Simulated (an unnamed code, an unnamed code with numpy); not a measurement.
# Band extrema and thermoelectric coefficients of GaP, part 2 of 2

Aim: where do the bands of GaP have their extrema, how heavy are electrons and holes, and what Seebeck coefficient follows?

unnamed code; DFT LDA, scalar-relativistic, plane waves, PAW.

So far. Step 3 (Run at the given cell): At this level the gap is 1.49 eV on the k-mesh of the self-consistent run, which can miss the band edges. Step 4 (Bands over the whole zone): On this path the gap is indirect, 1.44 eV, with the valence top at Γ and the conduction bottom between Γ and X. The least direct gap is 1.61 eV.

## (7) Effective masses

The curvature is taken from levels at small steps around each extremum, in 13 directions and at two step lengths.

input.yaml reads:

```yaml
crystal:
  lattice:
    - [0.0, 2.72525, 2.72525]
    - [2.72525, 0.0, 2.72525]
    - [2.72525, 2.72525, 0.0]
  atoms:
    - { symbol: Ga, position: [0.0, 0.0, 0.0] }
    - { symbol: P, position: [0.75, 0.75, 0.75] }
kpoints:
  mp_grid: { grid: [8, 8, 8] }
hamiltonian:
  xc: lda
scf:
  occupations: { method: gaussian, width: 0.01 }
  n_extra_bands: 8
output:
  eigenvalues: true
  eigenstates:
    kpoints:
      - [0.0, 0.426608487, 0.426608487]
      - [0.0, 0.430078383, 0.430078383]
      - [0.003469896, 0.426608487, 0.430078383]
      - [0.003469896, 0.430078383, 0.426608487]
      - [0.002453587, 0.429062074, 0.431515661]
      - [-0.002453587, 0.429062074, 0.426608487]
      - [0.002453587, 0.431515661, 0.429062074]
      - [-0.002453587, 0.426608487, 0.429062074]
      [... 204 more points cut here ...]
checkpoint:
  read: start.run
  write: ck
  compress: false
  write_wavefunctions: false
  write_every: 100000
```

On the command line:

```sh
$ dft run input.yaml --threads 4 --pin off --max-ram 16384MiB --backend cpu --events-out ev --progress --plain --runs-dir out
```

Numbers of over 12 decimals in the logs are rounded to 6 here.

What it wrote:

```text
[...]
Crystal: 2 atoms, lattice volume = 40.481 Å³
Basis set: ecut = 420 eV, 749 PW (Γ)
Bands: 17, of which v1, the nominal top of the filled ones, is band 9 counted from 1 (8 counted from 0)
Symmetry: 24 space group operations
[...]
k-points: 29 of 512 (time reversal used)
[...]
SCF iter   3: F=-4433.754006 eV  HF=-4433.754006 eV  |F-HF|=5.00e-11  |Δ(HF+E_count)|=  1.68e-10  Δρ=8.42e-7  dr2=1.50e-10  ethr=3.59e-12  ⟨swp⟩=1.1  Hψ=1348  notcnv=0
SCF 1 converged in 3 iterations: F = -4433.754006 eV  dr2 = 1.50e-10
[...]
SCF converged after 3 iterations
Free energy (F): -4433.754006 eV
[...]
Internal energy: -4433.754006 eV  (E = F + TS)
E sigma→0 (E₀):  -4433.754006 eV
Fermi energy:    7.586360 eV
[...]
--- Band table (eV; the first three rows and the last of 29) ---
  k-point 0: bands = [... 5 lower, -5.6783, 6.8411, 6.8411, 6.8411, 8.4498, 10.6273, 10.6273, 10.6273, ... 4 higher]
  k-point 1: bands = [... 5 lower, -5.4762, 5.1631, 6.6069, 6.6069, 9.1204, 10.9795, 10.9795, 11.1779, ... 4 higher]
  k-point 2: bands = [... 5 lower, -4.9014, 2.9037, 6.1692, 6.1692, 8.8286, 11.4878, 11.4878, 13.0179, ... 4 higher]
  k-point 28: bands = [... 5 lower, -2.5836, 0.1961, 3.2200, 3.3672, 11.4297, 11.6027, 12.7992, 12.8415, ... 4 higher]
```

The job ended after 2.6 s (4 threads of Arm Neoverse V2, shared host; peak memory 0.32 GiB).

This step gave:

| Property | Result |
| --- | --- |
| gap | 1.438 eV |
| least direct gap at the extrema | 1.609 eV |

Principal masses from central differences at 0.008 and 0.03 1/Å; none where several bands meet, where no mass tensor could be fitted or where the gap at the point is too small for a parabola. Band extrema:

| band | point | k1 | k2 | k3 | valleys in the zone | degeneracy | E - E_VBM (eV) | direct gap there (eV) | m1 (m_e) | m2 (m_e) | m3 (m_e) | DOS mass of one valley (m_e) | conductivity mass (m_e) | non-parabolicity (1/eV) |
| --- | --- | --- | --- | --- | --- | --- | --- | --- | --- | --- | --- | --- | --- | --- |
| conduction | Γ-X 0.85 | 0 | 0.4266 | 0.4266 | 6 | 1 | 1.438 | 4.056 | 0.224 | 0.224 | 1.06 | 0.376 | 0.304 | - |
| conduction | L | 0 | 0 | -0.5 | 4 | 1 | 1.5 | 2.63 | 0.129 | 0.129 | 1.8 | 0.31 | 0.186 | - |
| conduction | Γ | 0 | 0 | 0 | 1 | 1 | 1.609 | 1.609 | 0.103 | 0.103 | 0.103 | 0.103 | 0.103 | 0.088 |
| valence | Γ | 0 | 0 | 0 | 1 | 3 | 0 | 1.609 | - | - | - | - | - | - |

Cartesian directions of the cell. Directional masses, by row:

| band | point | branch from the edge | offset from the edge (eV) | m along 100 (m_e) | m along 010 (m_e) | m along 001 (m_e) | m along 110 (m_e) | m along 101 (m_e) | m along 011 (m_e) | m along 111 (m_e) |
| --- | --- | --- | --- | --- | --- | --- | --- | --- | --- | --- |
| conduction | Γ-X 0.85 | 1 | 0 | 1.06 | 0.224 | 0.224 | 0.369 | 0.369 | 0.224 | 0.304 |
| conduction | L | 1 | 0 | 0.186 | 0.186 | 0.186 | 0.338 | 0.129 | 0.129 | 0.144 |
| conduction | Γ | 1 | 0 | 0.103 | 0.103 | 0.103 | 0.103 | 0.103 | 0.103 | 0.104 |
| valence | Γ | 1 | 0 | 0.316 | 0.316 | 0.316 | 2.38 | 2.38 | 2.38 | 0.848 |
| valence | Γ | 2 | 0 | 0.316 | 0.316 | 0.316 | 0.328 | 0.328 | 0.328 | 0.848 |
| valence | Γ | 3 | 0 | 0.0933 | 0.0933 | 0.0933 | 0.0752 | 0.0752 | 0.0752 | 0.0716 |

Band alignment, in eV, zero at the valence-band maximum:

|  | energy (eV) |
| --- | --- |
| conduction Γ-X 0.85 | 1.44 |
| conduction L | 1.50 |
| conduction Γ | 1.61 |
| valence Γ | 0.00 |
| valence Γ | 0.00 |
| valence Γ | 0.00 |

The refined gap is 1.438 eV, 52 meV under the value on the ground-state mesh, which misses an extremum. The valence top is threefold here, which spin–orbit coupling would split.

## (8) Transport from the interpolated bands

Boltzmann transport with one relaxation time: doping only moves the chemical potential, and τ drops out of the Seebeck and Hall coefficients.

This step: DFT LDA, scalar-relativistic, plane waves, PAW (unnamed code with numpy post-processing).

Numbers from this step:

- hole density-of-states mass at 300 K: 1.19 m_e, all valleys
- electron density-of-states mass at 300 K: 1.27 m_e, all valleys; rough where light
- gap used: 1.438 eV

Rigid bands, constant relaxation time; rows that the mesh does not resolve are left out; x, y and z agree. Transport, by row, the first 40 of 48 rows:

| T (K) | doping (cm^-3, + holes) | mu - E_VBM (eV) | S x (uV/K) | sigma/tau x (1/(Ω m s)) | kappa_e/tau x (W/(m K s)) | S² sigma/tau x (W/(m K² s)) | R_H, B along z (cm³/C) | Lorenz number (1e-8 V²/K²) | conductivity mass (m_e) | minority/majority carriers | mean S with tau ~ 1/DOS (uV/K) |
| --- | --- | --- | --- | --- | --- | --- | --- | --- | --- | --- | --- |
| 300 | -1.00e21 | 1.654 | -58.1 | 7.90e19 | 5.68e14 | 2.67e11 | -0.00495 | 2.4 | 0.357 | 5.30e-30 | -30.3 |
| 300 | -3.00e20 | 1.542 | -104.5 | 2.47e19 | 1.65e14 | 2.70e11 | -0.0176 | 2.22 | 0.342 | 1.30e-27 | -64.2 |
| 300 | -1.00e20 | 1.484 | -169.9 | 8.43e18 | 5.39e13 | 2.43e11 | -0.0531 | 2.13 | 0.334 | 3.90e-26 | -115.4 |
| 300 | -3.00e19 | 1.44 | -257.3 | 2.57e18 | 1.61e13 | 1.70e11 | -0.177 | 2.09 | 0.328 | 7.10e-25 | -194.4 |
| 300 | -1.00e19 | 1.407 | -346.2 | 8.65e17 | 5.36e12 | 1.04e11 | -0.533 | 2.06 | 0.326 | 7.50e-24 | -280.8 |
| 300 | -3.00e18 | 1.375 | -447.8 | 2.60e17 | 1.60e12 | 5.22e10 | -1.78 | 2.05 | 0.325 | 8.80e-23 | -381.5 |
| 300 | -1.00e18 | 1.346 | -541.9 | 8.69e16 | 5.35e11 | 2.55e10 | -5.33 | 2.05 | 0.324 | 8.00e-22 | -475.3 |
| 300 | -1.00e17 | 1.286 | -740 | 8.69e15 | 5.35e10 | 4.76e9 | -53.3 | 2.05 | 0.324 | 8.10e-20 | -673.3 |
| 300 | 1.00e17 | 0.1495 | 743.6 | 6.33e15 | 4.21e10 | 3.50e9 | 74 | 2.22 | 0.445 | 8.10e-20 | 660.7 |
| 300 | 1.00e18 | 0.0897 | 545.5 | 6.34e16 | 4.22e11 | 1.89e10 | 7.39 | 2.22 | 0.445 | 8.00e-22 | 462.6 |
| 300 | 3.00e18 | 0.0608 | 451.5 | 1.91e17 | 1.27e12 | 3.89e10 | 2.45 | 2.22 | 0.444 | 8.70e-23 | 368.7 |
| 300 | 1.00e19 | 0.0277 | 350.2 | 6.41e17 | 4.23e12 | 7.86e10 | 0.726 | 2.2 | 0.44 | 7.30e-24 | 267.8 |
| 300 | 3.00e19 | -0.0057 | 262 | 1.96e18 | 1.27e13 | 1.35e11 | 0.234 | 2.15 | 0.431 | 6.70e-25 | 182.7 |
| 300 | 1.00e20 | -0.0513 | 173.8 | 6.82e18 | 4.11e13 | 2.06e11 | 0.0645 | 2.01 | 0.413 | 3.40e-26 | 116.2 |
| 300 | 3.00e20 | -0.113 | 96.2 | 2.13e19 | 1.27e14 | 1.97e11 | 0.0193 | 1.99 | 0.397 | 1.00e-27 | 75.9 |
| 300 | 1.00e21 | -0.2517 | 39 | 6.54e19 | 4.67e14 | 9.95e10 | 0.00521 | 2.38 | 0.431 | 1.50e-30 | 19.4 |
| 600 | -1.00e21 | 1.641 | -109.6 | 7.91e19 | 1.06e15 | 9.50e11 | -0.00491 | 2.24 | 0.356 | 1.80e-15 | -66.3 |
| 600 | -3.00e20 | 1.516 | -181 | 2.43e19 | 3.13e14 | 7.96e11 | -0.0171 | 2.15 | 0.348 | 6.50e-14 | -123.4 |
| 600 | -1.00e20 | 1.438 | -262.5 | 8.21e18 | 1.03e14 | 5.65e11 | -0.0519 | 2.09 | 0.343 | 8.80e-13 | -197.6 |
| 600 | -3.00e19 | 1.368 | -360.6 | 2.48e18 | 3.08e13 | 3.22e11 | -0.174 | 2.07 | 0.341 | 1.10e-11 | -292.3 |
| 600 | -1.00e19 | 1.309 | -453.5 | 8.28e17 | 1.03e13 | 1.70e11 | -0.522 | 2.07 | 0.34 | 1.10e-10 | -384.1 |
| 600 | -3.00e18 | 1.246 | -556.7 | 2.48e17 | 3.08e12 | 7.70e10 | -1.74 | 2.06 | 0.34 | 1.20e-9 | -486.8 |
| 600 | -1.00e18 | 1.189 | -651.2 | 8.28e16 | 1.03e12 | 3.51e10 | -5.22 | 2.06 | 0.34 | 1.10e-8 | -581.2 |
| 600 | -1.00e17 | 1.07 | -849.5 | 8.28e15 | 1.03e11 | 5.98e9 | -52.2 | 2.06 | 0.34 | 1.10e-6 | -779.5 |
| 600 | 1.00e17 | 0.3604 | 834.8 | 6.77e15 | 7.14e10 | 4.72e9 | 61.7 | 1.76 | 0.416 | 1.10e-6 | 773.7 |
| 600 | 1.00e18 | 0.2412 | 636.4 | 6.78e16 | 7.14e11 | 2.74e10 | 6.16 | 1.76 | 0.416 | 1.10e-8 | 575.4 |
| 600 | 3.00e18 | 0.1841 | 541.9 | 2.03e17 | 2.14e12 | 5.97e10 | 2.05 | 1.76 | 0.416 | 1.20e-9 | 481.2 |
| 600 | 1.00e19 | 0.1208 | 438.5 | 6.79e17 | 7.15e12 | 1.30e11 | 0.614 | 1.76 | 0.415 | 1.10e-10 | 378.8 |
| 600 | 3.00e19 | 0.0611 | 344.8 | 2.04e18 | 2.15e13 | 2.43e11 | 0.203 | 1.76 | 0.414 | 1.10e-11 | 287.9 |
| 600 | 1.00e20 | -0.0109 | 243.9 | 6.86e18 | 7.26e13 | 4.08e11 | 0.0592 | 1.77 | 0.411 | 8.40e-13 | 195.6 |
| 600 | 3.00e20 | -0.094 | 155.7 | 2.06e19 | 2.29e14 | 5.00e11 | 0.0188 | 1.86 | 0.41 | 5.60e-14 | 120.7 |
| 600 | 1.00e21 | -0.2427 | 78.5 | 6.44e19 | 8.51e14 | 3.97e11 | 0.00521 | 2.2 | 0.437 | 9.50e-16 | 47.5 |
| 900 | -1.00e21 | 1.618 | -150.9 | 7.87e19 | 1.51e15 | 1.79e12 | -0.00484 | 2.13 | 0.358 | 1.80e-10 | -99.4 |
| 900 | -3.00e20 | 1.474 | -235.1 | 2.40e19 | 4.50e14 | 1.32e12 | -0.0166 | 2.09 | 0.353 | 3.90e-9 | -171.8 |
| 900 | -1.00e20 | 1.373 | -322.5 | 8.05e18 | 1.49e14 | 8.37e11 | -0.0505 | 2.06 | 0.35 | 4.30e-8 | -254.5 |
| 900 | -3.00e19 | 1.274 | -423.4 | 2.42e18 | 4.48e13 | 4.34e11 | -0.169 | 2.06 | 0.349 | 5.10e-7 | -353.4 |
| 900 | -1.00e19 | 1.187 | -517.2 | 8.08e17 | 1.49e13 | 2.16e11 | -0.507 | 2.05 | 0.349 | 4.70e-6 | -446.7 |
| 900 | -3.00e18 | 1.093 | -620.6 | 2.42e17 | 4.52e12 | 9.34e10 | -1.69 | 2.07 | 0.349 | 5.30e-5 | -549.8 |
| 900 | -1.00e18 | 1.008 | -714.4 | 8.09e16 | 1.62e12 | 4.13e10 | -5.06 | 2.22 | 0.348 | 4.80e-4 | -643.4 |
| 900 | -1.00e17 | 0.8324 | -837.7 | 8.76e15 | 1.29e12 | 6.15e9 | -43.6 | 16.3 | - | 0.044 | -750.1 |

Mean of the diagonal. Table of Seebeck coefficient by p-type doping:

| p-type doping (cm^-3) | 300 K (μV/K) | 600 K (μV/K) | 900 K (μV/K) |
| --- | --- | --- | --- |
| 1.0e17 | 744 | 835 | 775 |
| 1.0e18 | 546 | 636 | 682 |
| 3.0e18 | 452 | 542 | 589 |
| 1.0e19 | 350 | 438 | 486 |
| 3.0e19 | 262 | 345 | 391 |
| 1.0e20 | 174 | 244 | 289 |
| 3.0e20 | 96.2 | 156 | 199 |
| 1.0e21 | 39 | 78.5 | 114 |

The density of states by energy, zero at the valence-band maximum; read off at these points:

energy (eV), density of states (states/eV/cell) and a bar:
```
    -1.50       1.27 ####################
    -1.48       1.35 #####################
    -1.40       1.29 ####################
    -1.30       1.31 #####################
    -1.20       1.19 ###################
    -1.14       1.36 #####################
    -1.10       1.15 ##################
    -1.00       0.85 #############
    -0.90       0.66 ##########
    -0.84       0.75 ############
    -0.80       0.67 ##########
    -0.70       0.55 #########
    -0.60       0.47 #######
    -0.50       0.41 ######
    -0.40       0.30 #####
    -0.30       0.27 ####
    -0.20       0.22 ####
    -0.10       0.18 ###
     0.00       0.02 
     0.10       0.00 
     0.20       0.00 
     0.30       0.00 
     0.40       0.00 
     0.50       0.00 
     0.60       0.00 
     0.70       0.00 
     0.80       0.00 
     0.90       0.00 
     1.00       0.00 
     1.10       0.00 
     1.20       0.00 
     1.30       0.00 
     1.40       0.00 
     1.50       0.11 ##
     1.60       0.26 ####
     1.70       0.46 #######
     1.80       0.50 ########
     1.90       0.59 #########
     2.00       0.69 ###########
     2.10       0.83 #############
     2.20       0.96 ###############
     2.30       1.18 ###################
     2.40       1.29 ####################
     2.50       1.45 #######################
     2.60       1.78 ############################
     2.70       1.82 #############################
     2.76       1.91 ##############################
     2.80       1.74 ###########################
     2.90       1.51 ########################
```

Settings: bands on 16×16×16 points, 940 star functions (5 a point), sums on 99×99×99; no shift of the gap.

The thermal density-of-states mass of electrons, 1.3 mₑ, agrees with 1.2 mₑ from the curvature and the valley count.

## (9) What came out

```json
{
 "gap": "1.438 eV, indirect",
 "valence-band maximum": "Γ",
 "conduction-band minimum": "Γ–X at 0.85",
 "electron masses (mₑ)": "0.224, 0.224, 1.06",
 "electron valleys": "6",
 "hole masses along [100], from the top branch down (mₑ)": "0.316, 0.316, 0.0933",
 "hole masses along [111], from the top branch down (mₑ)": "0.848, 0.848, 0.0716",
 "Seebeck coefficient at 300 K, n-type 1e19 cm⁻³ (x, y, z)": "-346, -346, -346 µV/K",
 "Seebeck coefficient at 300 K, p-type 1e19 cm⁻³ (x, y, z)": "350, 350, 350 µV/K"
}
```

**Reading.** GaP has an indirect gap of 1.44 eV at this level, from Γ to Γ–X at 0.85, with conductivity masses of 0.30 mₑ (from the curvature) for electrons and 0.45 mₑ (thermal average) for holes. The conduction valley is strongly anisotropic: its heaviest mass is 4.7 times its lightest. A second conduction valley lies only 0.062 eV higher, within a few kT at 300 K, so it holds a share of the electrons that grows with its mass, and the mass of the lowest valley alone does not describe them. The valence top is 3-fold degenerate, so holes have several branches whose masses depend on direction. Spin–orbit coupling, left out here, would split a branch off, which lowers the hole density of states and the p-type Seebeck coefficient. At 1e20 cm⁻³ and 300 K the power factor over τ is larger for electrons, by a factor of 1.2; equal relaxation times are assumed, which favours heavy bands. Between 1e17 and 1e18 cm⁻³ the Seebeck coefficient of holes falls by 198 µV/K, the (k/e) ln 10 = 198 µV/K a decade of a non-degenerate gas. At 300 K and 1e18 cm⁻³ the holes give a Lorenz number of 2.22e-8 V²/K², against 1.86e-8 for one parabolic band: non-parabolic or further bands raise it, and so does an edge that the interpolation resolves poorly, so the value is rough. Semilocal functionals usually give gaps that are too small, and light masses that are too light along with them. Spin–orbit coupling is left out, which can shift and split bands of the heavier elements. The cell is held at the given size, where this functional leaves a pressure of -2.7 GPa; gaps, masses and elastic constants belong to that cell.

[Launcher and loader lines and one remark on files are left out of these logs.]

[Logs are printed without paths, hosts, clocks, repeated set-up lines and the standing remarks that a program may print on its own settings, such as how far it seeks lower states.]

[Hosts, paths, dates, database ids (printed as entryN), source tags and the programs' standing remarks are cut or masked in the printed files.]
